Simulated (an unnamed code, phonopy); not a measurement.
# Grüneisen parameters and expansion of NbC (Niobocarbide, Fm-3m), part 4 of 4

Wanted: mode Grüneisen parameters of NbC (Niobocarbide) and a free-energy fit over volumes.

unnamed code; DFT PBEsol, scalar-relativistic, plane waves, PAW; PAW set soft_1.

So far. Step 13 (Lattice dynamics at this volume, V/V0 0.97): No mode is imaginary beyond numerical noise at the solved wavevectors. The highest zone-centre mode (no LO–TO term) moved by +6.0 % for a volume change of -3.0 %. Step 14 (A cell at another volume, V/V0 1.05): The run ends at a pressure of -14.09 GPa.

## 15. Phonons, V/V0 1.05

The same q-mesh and k-mesh are kept at every volume, so that much of their error can cancel in the differences.

The input, input.yaml:

```yaml
crystal:
  lattice:
    - [0.0, 2.2613620247, 2.2613620247]
    - [2.2613620247, 0.0, 2.2613620247]
    - [2.2613620247, 2.2613620247, 0.0]
  atoms:
    - { symbol: Nb, position: [0.0, 0.0, 0.0] }
    - { symbol: C, position: [0.5, 0.5, 0.5] }
kpoints:
  mp_grid: { grid: [16, 16, 16] }
hamiltonian:
  xc: pbesol
  pseudopotentials: { kind: paw, paw: { folder: soft_1 }, xc_functional: pbe }
scf:
  occupations: { method: methfessel_paxton, width: 0.2 }
  lower_state_search: "off"
output:
  eigenvalues: true
phonons:
  method: dfpt
  qmesh: [4, 4, 4]
  temperatures: { t_max: 1000, t_step: 50 }
  qpath:
    path:
      - [[0.0, 0.0, 0.0], [0.5, 0.0, 0.5], [0.625, 0.25, 0.625]]
      - [[0.375, 0.375, 0.75], [0.0, 0.0, 0.0], [0.5, 0.5, 0.5], [0.5, 0.25, 0.75], [0.5, 0.0, 0.5]]
    npoints: 10
```

Launch:

```sh
$ dft run input.yaml --threads 8 --pin off --max-ram 16384MiB --backend cpu --events-out ev --progress --plain --runs-dir out
```

Numbers of over 12 decimals in the logs are rounded to 6 here.

What it wrote:

```text
[...]
Crystal: 2 atoms, lattice volume = 23.128 Å³
Basis set: ecut = 420 eV, 459 PW (Γ), exchange–correlation on 48×48×48 points (8 copies of the dense FFT grid, shifted against one another)
Bands: 13, of which v1, the nominal top of the filled ones, is band 9 counted from 1 (8 counted from 0)
Symmetry: 48 space group operations
k-points: 145 of 4096
[...]
k-point 144: bands = [... 5 lower, 13.4615, 13.6547, 13.6547, 19.4342, 19.4342, 21.0311, 22.8918, 23.0548, ... 4 higher]
[...]
ASR residual: 5.256e-5 → 0.000e0 eV/Å²; symmetrization residual: 1.529e-6 eV/Å²
  ASR residual per site (eV/Å²): 5.26e-5 1.66e-5
  Γ frequencies (cm⁻¹): 0.00 0.00 0.00 492.87 492.87 492.87
--- Phonons (arbitrary-q DFPT): 8 irreducible q on the 4×4×4 mesh ---
[...]
interpolated dispersion: 62 rows × 6 modes
[...]
[key lines of the parts left out:]
SCF converged after 9 iterations
Free energy (F): -4743.366130 eV
Fermi energy:    17.943355 eV
```

Wall time 3.8 min (8 threads of Arm Neoverse N1, shared host); peak memory 3.3 GiB; 28 min of CPU time.

No mode is imaginary beyond numerical noise at the solved wavevectors. The highest zone-centre mode (no LO–TO term) moved by -9.6 % for a volume change of +5.0 %.

## 16. How the modes move with volume

This step: DFT PBEsol, scalar-relativistic, plane waves, PAW; PAW set soft_1 (phonopy 4.10.0).

Numbers from this step:

```
share of modes with a negative Grüneisen parameter : 0
```

Mean Grüneisen, by row:

```
T (K)  heat-capacity-weighted mean  root mean square
   50                        2.292             2.469
  100                        2.176             2.315
  200                        2.019             2.137
  300                        1.943              2.05
  500                        1.894             1.993
  800                        1.875             1.971
```

The mean mode Grueneisen parameter by wavenumber:

```
wavenumber (cm⁻¹)  mean mode Grueneisen parameter
               11                               -
               33                            1.15
               77                            1.28
               98                            1.24
              142                            2.89
              164                            2.48
              186                            2.16
              230                            1.69
              252                            1.91
              274                               -
              317                               -
              339                               -
              383                               -
              405                               -
              427                               -
              470                               -
              492                               -
              514                               -
              558                            1.76
              580                            1.61
              624                            1.41
              646                            1.37
```

Volume series, by row:

```
 V/V0  V (Å³/atom)  pressure (GPa)  E - E0 (meV/atom)  gap (eV)  zero-point energy (meV/atom)  lowest on the path (cm⁻¹)  highest at Gamma without the LO-TO term (cm⁻¹)
 0.97        10.68           10.41              10.46         0                         75.72                          0                                           577.6
0.985        10.85           5.004              2.551         0                         73.83                          0                                           561.3
    1        11.01           0.007                  0         0                         71.98                          0                                           545.1
1.015        11.18          -4.615              2.401         0                         70.15                          0                                           529.2
 1.03        11.34           -8.89              9.396         0                         68.34                          0                                           513.5
 1.05        11.56          -14.09              25.25         0                         65.96                          0                                           492.9
```

Table of optical frequency at Gamma without the LO-TO term, mode 4 by V/V0:

```
  V/V0  optical frequency at Gamma without the LO-TO term, mode 4 (cm⁻¹)
0.9700                                                               578
0.9850                                                               561
1.0000                                                               545
1.0150                                                               529
1.0300                                                               514
1.0500                                                               493
```

Grüneisen at points, by row:

```
point  branch  frequency (cm⁻¹)  mode Grüneisen parameter
    Γ       4             545.1                      1.96
    X       1             207.9                      1.24
    X       3               242                      1.95
    X       4             561.1                      1.76
    X       6               596                      1.53
    U       1             189.4                      2.18
    U       2               228                      1.75
    U       3             233.4                      1.64
    U       4             564.4                      1.64
    U       5             577.4                      1.58
    U       6             596.6                      1.52
    K       1             189.4                      2.18
    K       2               228                      1.75
    K       3             233.4                      1.64
    K       4             564.4                      1.64
    K       5             577.4                      1.58
    K       6             596.6                      1.52
    L       1             112.9                      5.19
    L       3               154                         4
    L       4             596.5                      1.54
    L       6             656.1                      1.32
    W       1             189.2                       2.6
    W       2             227.1                      1.51
    W       4               555                       1.7
    W       6             605.5                      1.42
```

## 17. Free-energy fit

This step gave:

* volume expansion coefficient at 300 K: 17.91 1e-6/K
* isothermal bulk modulus at 300 K: 306.6 GPa
* C_P at 300 K: 18.68 J/mol-atom/K
* Grüneisen parameter at 300 K: 1.988

Table of energy (each curve on its own zero) by volume; values in meV/atom:

```
volume (Å³/atom)  static  F at 0 K  F at 300 K  F at 1300 K
          10.683    10.5      15.2        17.6         34.9
          10.848    2.55      5.39        6.93         17.7
          11.013       0      0.98        1.61         5.71
          11.179     2.4      1.55         1.2        -1.55
          11.344     9.4      6.74        5.36        -4.45
          11.564    25.2      20.2        17.4        -2.24
```

Phonopy-qha, vinet fit of F(V) at each temperature; no electronic free energy. Qha vinet, by row:

```
T (K)  fitted volume (Å³/atom)  alpha_V (1e-6/K)  B_T (GPa)  C_P (J/mol-atom/K)  Grueneisen
  100                    11.08              7.75      313.3               7.335       2.196
  150                    11.08             11.36      311.9               11.16       2.125
  200                    11.09             14.11      310.3                14.3       2.057
  250                     11.1             16.26      308.5               16.79       2.013
  300                    11.11             17.91      306.6               18.68       1.988
  350                    11.12             19.18      304.6                20.1       1.973
  400                    11.13             20.18      302.5               21.16       1.964
  450                    11.14             20.98      300.4               21.98        1.96
  500                    11.15             21.66      298.2               22.63       1.959
  550                    11.17             22.24        296               23.14       1.959
  600                    11.18             22.76      293.8               23.57       1.961
  650                    11.19             23.22      291.5               23.92       1.964
  700                     11.2             23.66      289.2               24.22       1.968
  750                    11.22             24.07      286.9               24.49       1.973
  800                    11.23             24.46      284.5               24.72       1.978
  850                    11.25             24.84      282.1               24.93       1.983
  900                    11.26             25.21      279.7               25.12       1.989
  950                    11.27             25.58      277.2                25.3       1.996
 1000                    11.29             25.95      274.7               25.47       2.002
 1050                     11.3             26.32      272.2               25.63       2.009
 1100                    11.32              26.7      269.7               25.78       2.016
 1150                    11.33             27.08      267.1               25.93       2.024
 1200                    11.35             27.46      264.5               26.07       2.031
 1250                    11.36             27.86      261.9               26.22       2.039
```

Table of volume expansion coefficient, phonopy-qha, Vinet by temperature:

```
temperature (K)  volume expansion coefficient, phonopy-qha, Vinet (1e-6/K)
             75                                                       5.26
            100                                                       7.75
            150                                                       11.4
            175                                                       12.8
            200                                                       14.1
            225                                                       15.3
            275                                                       17.1
            300                                                       17.9
            325                                                       18.6
            375                                                       19.7
            400                                                       20.2
            425                                                       20.6
            475                                                       21.3
            500                                                       21.7
            525                                                       22.0
            550                                                       22.2
            600                                                       22.8
            625                                                         23
            650                                                       23.2
            700                                                       23.7
            725                                                       23.9
            750                                                       24.1
            800                                                       24.5
            825                                                       24.6
            850                                                       24.8
            875                                                       25.0
            925                                                       25.4
            950                                                       25.6
            975                                                       25.8
           1025                                                       26.1
           1050                                                       26.3
           1075                                                       26.5
           1125                                                       26.9
           1150                                                       27.1
           1175                                                       27.3
           1200                                                       27.5
           1250                                                       27.9
           1275                                                       28.1
```

The fit gives a volume expansion of 17.9 × 10⁻⁶/K at 300 K.

## 18. Summary of results

| Property | Result |
| --- | --- |
| volume expansion coefficient at 300 K | 17.91 1e-6/K |
| isothermal bulk modulus at 300 K | 306.6 GPa |
| C_P at 300 K | 18.68 J/mol-atom/K |
| Grüneisen parameter at 300 K | 1.988 |
| mean mode Grüneisen parameter at 300 K | 1.94 |

Near room temperature NbC (Niobocarbide) expands by 17.9 × 10⁻⁶/K in volume by PBEsol, with C_P = 18.7 J/(mol K) per mole of atoms and B_T = 307 GPa. C_P at room temperature is 75 % of the classical 3R an atom, so the stiffest modes are still partly frozen out. The fit leaves out the electrons' free energy, which adds to C_P and to the expansion of a metal at high temperature. The heat-capacity-weighted Grüneisen parameter goes from 2.29 at 50 K to 1.88 at 800 K. Weighting γ by the density of states and each mode's heat capacity at 300 K, modes below 220 cm⁻¹ give about 60 % of the sum of γC that drives the expansion, those up to 440 cm⁻¹ 10 % and the rest 30 %. Among the labelled points γ is largest for branch 1 at L (113 cm⁻¹, 5.2) and smallest for branch 1 at X (208 cm⁻¹, 1.2). The PAW files were made for PBE and are used here under another functional, for which the program regenerates the frozen cores.

[Logs are printed without paths, hosts, clocks, repeated set-up lines and the standing remarks that a program may print on its own settings, such as how far it seeks lower states.]

[Hosts, paths, dates, database ids (printed as entryN), source tags and the programs' standing remarks are cut or masked in the printed files.]

[A step with changed settings may run another functional than the one named; its input shows which.]

[Of the runs on displaced cells, only some may be shown.]
